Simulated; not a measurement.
## How the geometry moves the gap of CdTe (F-43m)

Wanted: the change of the gap of CdTe (F-43m) on relaxing cell and ions.

Main program and level: unnamed code; PBE, HSE06 and G0W0, plane waves, PAW.

**Experimental background.**

- Gap 1.32 ± 0.02 eV: direct optical gap from Tauc analysis, 2.5 h deposition; UV-vis diffuse reflectance; film (electrodeposited 2.5 h on FTO, nearly stoichiometric) (“Electrodeposition of CdTe Thin Films for Solar Energy Water Splitting”, 2020, pmc:7177234).

- Gap 1.592 eV: near-band-edge L1 bound-exciton energy extrapolated to 0 K (Varshni), slightly below the true gap; temperature-dependent photoluminescence; 0 K; bulk crystal (vertical Bridgman single crystal) (“Photoluminescence characteristics of Cd1-xMnxTe single crystals grown by the vertical Bridgman method”, 2012, pmc:3275455).

- Gap 1.48 ± 0.02 eV: direct optical gap from Tauc analysis, 1.5 h deposition; UV-vis diffuse reflectance; film (electrodeposited 1.5 h on FTO, Te-rich) (“Electrodeposition of CdTe Thin Films for Solar Energy Water Splitting”, 2020, pmc:7177234).

## 1. Set-up

The structure is cubic, space group F-43m (No. 216). Conventional cell: a = 6.480 Å, b = 6.480 Å, c = 6.480 Å, α = 90.00°, β = 90.00°, γ = 90.00°. Nearest to Cd lie 4 Te at 2.81 Å. Te has 4 Cd at 2.81 Å nearest. Farther neighbours and most contacts between anions are not listed.

The cell and positions come from the Crystallography Open Database and are kept as given unless a step says otherwise. Spin-orbit coupling is left out unless a step names it. The default PAW set here is soft_2. Its files were made with PBE.

## 2. PBE bands at the given cell

The cheap functional maps the bands first; the places of the edges decide which points the dearer methods must see.

This step: DFT, PBE, plane waves, PAW.

input.yaml

```yaml
crystal:
  lattice:
    - [0.0, 3.24, 3.24]
    - [3.24, 0.0, 3.24]
    - [3.24, 3.24, 0.0]
  atoms:
    - { symbol: Cd, position: [0.0, 0.0, 0.0] }
    - { symbol: Te, position: [0.25, 0.25, 0.25] }
kpoints:
  mp_grid: { grid: [6, 6, 6] }
  band_path:
    path:
      - [[0.0, 0.0, 0.0], [-0.5, -0.5, 0.0], [-0.375, -0.375, 0.25]]
      - [[-0.375, 0.0, 0.375], [0.0, 0.0, 0.0], [0.0, 0.0, 0.5], [-0.5, -0.25, 0.25], [-0.5, -0.5, 0.0]]
    npoints: 10
hamiltonian:
  xc: pbe
scf:
  occupations: { method: fermi_dirac, width: 0.02 }
  n_extra_bands: 4
output:
  eigenvalues: true
  write_density: true
  write_potential: true
  elf: true
  volumetric_format: npy
```

Run with:

```console
$ dft run input.yaml --threads 3 --pin off --max-ram 92160MiB --backend cuda --events-out ev --progress --plain --runs-dir out --devices 1 --max-vram 13GiB
```

Numbers of over 12 decimals in the logs are rounded to 6 here.

The log of the run:

```text
scf.n_extra_bands = 4 over 18 filled bands (N_el = 36.0): the run solves 22 bands
GPUs: using 1 of 1 available (devices: 1).
Engine: dft, x86_64-unknown-linux-gnu
Pseudopotentials: kind: paw
Pseudopotential: Cd, paw, valence charge 20, recommended cutoff 420 eV (normal), Cd.paw
Pseudopotential: Te, paw, valence charge 16, recommended cutoff 420 eV (normal), Te.paw
Functional definition: PBE
  parameter kappa = 0.804
  parameter beta = 0.066725
  exchange = pbe_x(kappa = kappa, mu = beta*pi^2/3)
  correlation = pbe_c(beta = beta)
device memory: the entry about to start is reckoned to put 0.9 GiB on a device that reports 67.6 GiB free (of which the cap on the GPU budget leaves the run 13.0 GiB)
GPU FFT provider: cuFFT
GPU libraries: cuBLAS 13.8.2, cuFFT 12.4.0, cuSOLVER 12.3.4
Crystal: 2 atoms, lattice volume = 68.024 Å³
Basis set: ecut = 420 eV, 1363 PW (Γ)
Bands: 22, of which v1, the nominal top of the filled ones, is band 18 counted from 1 (17 counted from 0)
Symmetry: 24 space group operations
Space group: F-43m (ITA 216), of the structure as read, at distance tolerance 4.1e-5 Å
k-points: 16 of 216 (time reversal used)
Non-local potential: Cd, projectors of the file, l = 0: 3, l = 1: 2, l = 2: 2, l = 3: 1
Non-local potential: Te, projectors of the file, l = 0: 2, l = 1: 2, l = 2: 2, l = 3: 2
PAW form: soft (Blöchl's): semilocal exchange-correlation on the pseudo side does not see the compensation charge
PAW one-centre angular grid: Cd, 590 points (default); XC on 64 Gauss nodes
PAW one-centre angular grid: Te, 590 points (default); XC on 64 Gauss nodes
Initial density: superposition of atomic densities (neutral atoms: chi_scale 0, normalization atom), corrected by the library's trained network
Initial wavefunctions: pseudopotential atomic-orbital guess
GPU buffer pool allocated for 32768 grid points (all kernels)
GPU transforms: local potential and band sums: pruned to the plane-wave sphere, on 30×32×32
Functional: x = pbe(κ = 0.804, μ = 0.219515), c = pbe(β = 0.066725)
SCF iter   1: F=—  HF=-15235.299541 eV  |F-HF|=—  |Δ(HF+E_count)|=         —  Δρ=1.33e-3  dr2=2.98e-3  ethr=1.77e-3  ⟨swp⟩=6.4  Hψ=1695  notcnv=0
preconditioner: auto → none  [insulator: Δε(μ)=0.753 eV  Ē_g=11.418 eV  σ=0.020 eV  W_gap=1.00  n_scr=14 (ndim 8)  ℏωp=19.1 eV  f_vac=0.191  D(μ)=0.00/eV (n_scr^D=0)  ε∞_Penn≈3.8]
SCF iter   2: F=—  HF=-15235.298624 eV  |F-HF|=—  |Δ(HF+E_count)|=   9.17e-4  Δρ=5.14e-4  dr2=1.88e-4  ethr=8.28e-6  ⟨swp⟩=2.6  Hψ=703  notcnv=0
SCF iter   3: F=—  HF=-15235.298799 eV  |F-HF|=—  |Δ(HF+E_count)|=   1.75e-4  Δρ=1.96e-4  dr2=2.73e-5  ethr=5.23e-7  ⟨swp⟩=2.9  Hψ=645  notcnv=0
SCF iter   4: F=—  HF=-15235.299521 eV  |F-HF|=—  |Δ(HF+E_count)|=   7.22e-4  Δρ=6.82e-5  dr2=3.42e-6  ethr=7.59e-8  ⟨swp⟩=2.0  Hψ=490  notcnv=0
SCF iter   5: F=—  HF=-15235.299531 eV  |F-HF|=—  |Δ(HF+E_count)|=   1.05e-5  Δρ=1.69e-5  dr2=1.49e-7  ethr=9.51e-9  ⟨swp⟩=2.0  Hψ=496  notcnv=0
SCF iter   6: F=-15235.299532 eV  HF=-15235.299532 eV  |F-HF|=5.25e-9  |Δ(HF+E_count)|=   7.66e-7  Δρ=2.00e-6  dr2=1.93e-9  ethr=2.78e-10  ⟨swp⟩=4.8  Hψ=1259  notcnv=0
SCF 1 converged in 6 iterations: F = -15235.299532 eV  dr2 = 1.93e-9
[...]
device memory: the entry about to start is reckoned to put 1.4 GiB on a device that reports 65.0 GiB free (of which the cap on the GPU budget leaves the run 13.0 GiB)
NSCF: frozen V_eff on 62 k-points, pencils in batches of 32, up to order 100
SCF converged after 6 iterations
Free energy (F): -15235.299532 eV
Harris-Foulkes:  -15235.299532 eV  (|F-HF|=5.25e-9)
Internal energy: -15235.299532 eV  (E = F + TS)
E sigma→0 (E₀):  -15235.299532 eV
Fermi energy:    7.867322 eV
--- Per-component energies (eV) ---
  E_band       = -789.569583
  E_kinetic    = 685.797654
  E_local      = -5418.415722  (includes V_loc(G=0)·N_el)
  E_nonlocal   = -276.767210
  E_hartree    = 2733.170899
  E_xc         = -301.189994
  E_vxc        = -325.999525  (∫ρ·V_xc dr)
  E_paw        = -8745.870723  (= ΣΔE_a)
  E_vpaw       = -920.528411  (= ΣTr[D̂ρ^β])
  E_aug_tail   = -0.000149  (compensation charges beyond the density's cutoff)
  E_ewald      = -3912.024287
  E_smearing   = -0.000000  (= −TS)
  E_closure    = 0.000000  (closes the sum)
  Σ components = -15235.299532   (vs F -15235.299532, Δ=0.00e0)
--- Band table (eV; the first three rows and the last of 16) ---
  k-point 0: bands = [... 14 lower, -0.5505, 7.4702, 7.4702, 7.4702, 8.2425, 12.0872, 12.0872, 12.0872]
  k-point 1: bands = [... 14 lower, -0.5516, 5.7364, 7.2426, 7.2426, 9.3304, 12.2021, 12.4254, 12.4254]
  k-point 2: bands = [... 14 lower, -0.4480, 3.8935, 6.8616, 6.8616, 9.4033, 12.7123, 12.7123, 13.7302]
  k-point 15: bands = [... 14 lower, 0.0029, 3.2558, 5.2605, 5.3528, 11.1886, 11.2673, 14.1646, 14.4636]
```

The job ended after 14 s (1 × NVIDIA H100 80GB HBM3 (shared by 6 runs) with 3 threads of AMD EPYC 7R13 (Zen 3), shared host; peak memory 0.95 GiB; 3.8 s of CPU time).

Reading the cycles: dr2 is the Hartree energy of the density residual (eV), the measure of convergence; HF is the Harris–Foulkes estimate of the energy, which meets the free energy F at convergence.

This step gave:

```yaml
filled_bands: 18
gap: 0.7723 eV
valence_top_at: Γ
conduction_bottom_at: Γ
least_direct_gap: 0.7723 eV
```

The gap is direct, at Γ.

## 3. The relaxed cell

Cell and ions were relaxed with PBE; that run is not shown. It left this cell:

The structure is cubic, space group F-43m (No. 216). The conventional cell has a = 6.619 Å, b = 6.619 Å, c = 6.619 Å, α = 90.00°, β = 90.00°, γ = 90.00°. Cd has 4 Te at 2.87 Å nearest. Nearest to Te lie 4 Cd at 2.87 Å. Farther neighbours and most contacts between anions are not listed.

## 4. PBE at the relaxed cell

The cell differs from the one that the last finished run ended in (a 4.582 → 4.680 Å, b 4.582 → 4.680 Å, c 4.582 → 4.680 Å).

input.yaml, the sections that differ from step 2:

```yaml
crystal:
  lattice:
    - [0.0, 3.3095873924, 3.3095873924]
    - [3.3095873924, 0.0, 3.3095873924]
    - [3.3095873924, 3.3095873924, 0.0]
  atoms:
    - { symbol: Cd, position: [0.0, 0.0, 0.0] }
    - { symbol: Te, position: [0.25, 0.25, 0.25] }
output:
  eigenvalues: true
# kpoints, hamiltonian, scf: as in step 2
```

The log of the run:

```text
[...]
GPUs: using 1 of 1 available (devices: 1).
[...]
GPU FFT provider: cuFFT
GPU libraries: cuBLAS 13.8.2, cuFFT 12.4.0, cuSOLVER 12.3.4
Crystal: 2 atoms, lattice volume = 72.502 Å³
Basis set: ecut = 420 eV, 1411 PW (Γ)
Bands: 22, of which v1, the nominal top of the filled ones, is band 18 counted from 1 (17 counted from 0)
[... 1 set-up line as in the run before ...]
[...]
Fermi energy:    6.901656 eV
[...]
--- Band table (eV; the first three rows and the last of 16) ---
  k-point 0: bands = [... 14 lower, -1.2687, 6.5996, 6.5996, 6.5996, 7.1818, 11.2507, 11.2507, 11.2507]
  k-point 1: bands = [... 14 lower, -1.2696, 4.9437, 6.4005, 6.4005, 8.3023, 11.2997, 11.5611, 11.5611]
  k-point 2: bands = [... 14 lower, -1.1654, 3.2680, 6.0627, 6.0627, 8.4490, 11.8435, 11.8435, 12.6799]
  k-point 15: bands = [... 14 lower, -0.7985, 2.6789, 4.6235, 4.7264, 10.1912, 10.4503, 13.1597, 13.4992]
[key lines of the parts left out:]
SCF converged after 6 iterations
Free energy (F): -15235.333787 eV
```

The job ended after 15 s (1 × NVIDIA H100 80GB HBM3 (shared by 6 runs) with 3 threads; peak memory 0.95 GiB).

This step gave:

```
gap                  : 0.5822 eV
valence top at       : Γ
conduction bottom at : Γ
least direct gap     : 0.5822 eV
```

The gap is direct, at Γ.

## 5. HSE06 at the relaxed cell

The screened hybrid is the usual rung above semilocal functionals: a quarter of exact exchange, cut off beyond a few ångström.

This step: DFT, HSE06, plane waves, PAW.

input.yaml, the sections that differ from step 4:

```yaml
kpoints:
  mp_grid: { grid: [4, 4, 4] }
  band_path:
    path:
      - [0.0, 0.0, 0.0]
      - [-0.5, -0.5, 0.0]
      - [-0.375, -0.375, 0.25]
      - [-0.375, 0.0, 0.375]
      - [0.0, 0.0, 0.5]
      - [-0.5, -0.25, 0.25]
    npoints: 1
hamiltonian:
  xc: hse06
scf:
  occupations: { method: fixed }
  n_extra_bands: 4
# crystal, output: as in step 4
```

The log of the run:

```text
[...]
GPUs: using 1 of 1 available (devices: 1).
[...]
davidson cushion auto → on  (no smearing: the cushion is to keep the highest requested band from converging to the state above it; pin scf.eigensolver.cushion to override)
[...]
GPU FFT provider: cuFFT
GPU libraries: cuBLAS 13.8.2, cuFFT 12.4.0, cuSOLVER 12.3.4
Crystal: 2 atoms, lattice volume = 72.502 Å³
Basis set: ecut = 420 eV, 1411 PW (Γ)
[...]
E sigma→0 (E₀):  -15243.590109 eV
Fermi energy:    6.127394 eV
[...]
--- Band table (eV; the first three rows and the last of 8) ---
  k-point 0: bands = [... 14 lower, -3.1237, 6.1274, 6.1274, 6.1274, 7.5617, 11.6204, 11.6204, 11.6204]
  k-point 1: bands = [... 14 lower, -3.1179, 3.4618, 5.7272, 5.7272, 8.8382, 12.1620, 12.1620, 12.2401]
  k-point 2: bands = [... 14 lower, -2.7157, 1.7686, 5.3939, 5.3939, 8.7001, 12.1894, 12.1894, 13.9899]
  k-point 7: bands = [... 14 lower, -2.4850, 2.0024, 3.8856, 4.0659, 11.1354, 11.5549, 12.5434, 13.2714]
[key lines of the parts left out:]
Free energy (F): -15243.590109 eV
```

The job ended after 22 s (1 × NVIDIA H100 80GB HBM3 (shared by 6 runs) with 3 threads; peak memory 1 GiB; 14 s of CPU time).

Numbers from this step:

- gap: 1.434 eV
- valence top at: Γ
- conduction bottom at: Γ
- least direct gap: 1.434 eV

The gap stands +0.85 eV against PBE.

## 6. G0W0 at the relaxed cell

Now the one-shot GW correction: screening in the RPA, then the self-energy of the levels asked for.

This step: G0W0 on PBE, plane waves, PAW.

input.yaml

```yaml
crystal:
  lattice:
    - [0.0, 3.3095873924, 3.3095873924]
    - [3.3095873924, 0.0, 3.3095873924]
    - [3.3095873924, 3.3095873924, 0.0]
  atoms:
    - { symbol: Cd, position: [0.0, 0.0, 0.0] }
    - { symbol: Te, position: [0.25, 0.25, 0.25] }
kpoints:
  mp_grid: { grid: [4, 4, 4] }
hamiltonian:
  xc: pbe
scf:
  occupations: { method: fixed }
gw:
  n_empty_bands: 216
  ecut_chi: 120
  qp_bands: [v2, c2]
  qp_kpoints: band_edges
  screening: { model: contour_deformation }
```

The log of the run:

```text
GPUs: using 1 of 1 available (devices: 1).
[...]
GPU FFT provider: cuFFT
GPU libraries: cuBLAS 13.8.2, cuFFT 12.4.0, cuSOLVER 12.3.4
Crystal: 2 atoms, lattice volume = 72.502 Å³
Basis set: ecut = 420 eV, 1411 PW (Γ)
Bands: 22, of which v1, the nominal top of the filled ones, is band 18 counted from 1 (17 counted from 0)
[... 1 set-up line as in the run before ...]
[...]
k-points: 8 of 64 (time reversal used)
[...]
3    20      9.9986    -5.7614    -3.8165    -9.4549  0.7432     9.8764     9.8755  root
     6    17      4.9625   -15.4158     2.0459   -12.7819  0.6991     4.3370     4.3746  root ?
     6    18      4.9625   -15.4158     2.0459   -12.7819  0.6991     4.3370     4.3746  root ?
     6    19      9.2883    -8.0417    -3.8054   -11.8665  0.7366     9.3077     9.3077  root
     6    20      9.3566    -5.5467    -3.6104    -8.9781  0.7496     9.1793     9.1776  root
[key lines of the parts left out:]
SCF converged after 6 iterations
Free energy (F): -15235.282458 eV
Fermi energy:    6.622168 eV
```

It took 17 s on 1 × NVIDIA H100 80GB HBM3 (shared by 6 runs) with 3 threads; peak memory 1.2 GiB.

This step gave:

| Property | Result |
| --- | --- |
| bands summed | 234 |
| RPA ε∞ on this mesh (eigenvalues) | 43.88, 43.88, 43.88 |
| plane waves in the screening matrix | 181 |
| G0W0 gap on the mesh | 1.112 eV |
| k of the valence top | 0, 0, 0 |
| k of the conduction bottom | 0, 0, 0 |
| starting gap on the mesh | 0.5699 eV |
| least direct G0W0 gap on the computed points | 1.112 eV |

The gap on the mesh goes from 0.57 eV to 1.11 eV, a correction of +0.54 eV. Between the two edge states, bare exchange in place of the xc potential would open the gap by 5.83 eV, and correlation takes back 5.29 eV.

## 7. G0W0 at the given cell

input.yaml, the sections that differ from step 6:

```yaml
crystal:
  lattice:
    - [0.0, 3.24, 3.24]
    - [3.24, 0.0, 3.24]
    - [3.24, 3.24, 0.0]
  atoms:
    - { symbol: Cd, position: [0.0, 0.0, 0.0] }
    - { symbol: Te, position: [0.25, 0.25, 0.25] }
gw:
  n_empty_bands: 203
  ecut_chi: 120
  qp_bands: [v2, c2]
  qp_kpoints: band_edges
  screening: { model: contour_deformation }
# kpoints, hamiltonian, scf: as in step 6
```

The log of the run:

```text
GPUs: using 1 of 1 available (devices: 1).
[...]
GPU FFT provider: cuFFT
GPU libraries: cuBLAS 13.8.2, cuFFT 12.4.0, cuSOLVER 12.3.4
Crystal: 2 atoms, lattice volume = 68.024 Å³
Basis set: ecut = 420 eV, 1363 PW (Γ)
Bands: 22, of which v1, the nominal top of the filled ones, is band 18 counted from 1 (17 counted from 0)
[... 1 set-up line as in the run before ...]
[...]
k-points: 8 of 64 (time reversal used)
[...]
1    20     12.6447    -6.7352    -4.3086   -11.1138  0.7353    12.7150    12.7148  root
[...]
6    17      5.6269   -15.6794     2.0644   -12.9877  0.7148     4.9584     4.9995  root
     6    18      5.6269   -15.6794     2.0644   -12.9877  0.7148     4.9584     4.9995  root
     6    19     10.0947    -5.9079    -3.6163    -9.3728  0.7623     9.9444     9.9433  root
     6    20     10.1631    -8.0919    -3.8108   -11.9388  0.7517    10.1993    10.1992  root
[key lines of the parts left out:]
SCF converged after 6 iterations
Free energy (F): -15235.242963 eV
Fermi energy:    7.493305 eV
```

The job ended after 19 s (1 × NVIDIA H100 80GB HBM3 (shared by 6 runs) with 3 threads; peak memory 1.2 GiB).

Numbers from this step:

| Property | Result |
| --- | --- |
| bands summed | 221 |
| RPA ε∞ on this mesh (eigenvalues) | 26.12, 26.12, 26.12 |
| plane waves in the screening matrix | 181 |
| G0W0 gap on the mesh | 1.371 eV |
| k of the valence top | 0, 0, 0 |
| k of the conduction bottom | 0, 0, 0 |
| starting gap on the mesh | 0.7616 eV |
| least direct G0W0 gap on the computed points | 1.371 eV |

The gap on the mesh goes from 0.76 eV to 1.37 eV, a correction of +0.61 eV. Between the two edge states, bare exchange in place of the xc potential would open the gap by 6.00 eV, and correlation takes back 5.39 eV.

## 8. Together

G0W0 rows are gaps on the mesh, lowered by the amount that the mesh misses the start's edges, a rough step that assumes the same correction there.

```tsv
level	given cell (eV)	relaxed cell (eV)	change (eV)
PBE	0.77	0.58	−0.19
HSE06	-	1.43	-
G0W0@PBE	1.37	1.11	−0.26
```

## 9. Outcome

```json
{
  "volume change": "+6.6 %",
  "PBE, given cell": "0.77 eV",
  "PBE, relaxed cell": "0.58 eV",
  "HSE06, relaxed cell": "1.43 eV",
  "G0W0@PBE, relaxed cell": "1.11 eV",
  "G0W0@PBE, given cell": "1.37 eV",
  "known limits": "not at the basis limit; mesh may overstate the screening; no spin-orbit coupling; coarse k mesh"
}
```

Relaxation changes the volume by +6.6 % and the gap by −0.19 eV (PBE) and −0.26 eV (G0W0@PBE). Bands and cutoff are finite, so the gap is not at the basis limit. The miss can reach some tenths of an eV and take either sign; the mesh is an error of its own. The 4×4×4 mesh is coarse for this cell (its supercell is 18 Å along the shortest edge). The RPA ε∞ on it, from the PBE start, is 26.12; such meshes misread the long-range screening, most where the gap is narrow. The RPA ε∞ on this mesh reaches over 25; with a narrow direct gap a coarse mesh can overstate it, and the correction is then too small. The many-body steps are scalar-relativistic: spin-orbit coupling is not in them.

[Paths, hosts, dates, memory and timing lines, banners, echoed tables and standing remarks are left out of the program output.]

[Logs are printed without paths, hosts, clocks, repeated set-up lines and the standing remarks that a program may print on its own settings, such as how far it seeks lower states.]

[Runs of the session that timed out or met a known fault of the program may be left out.]

[Cells called generated may have been cut or substituted from an entry of the Crystallography Open Database or the Materials Project.]

[Hosts, paths, dates, database ids (printed as entryN), source tags and the programs' standing remarks are cut or masked in the printed files.]
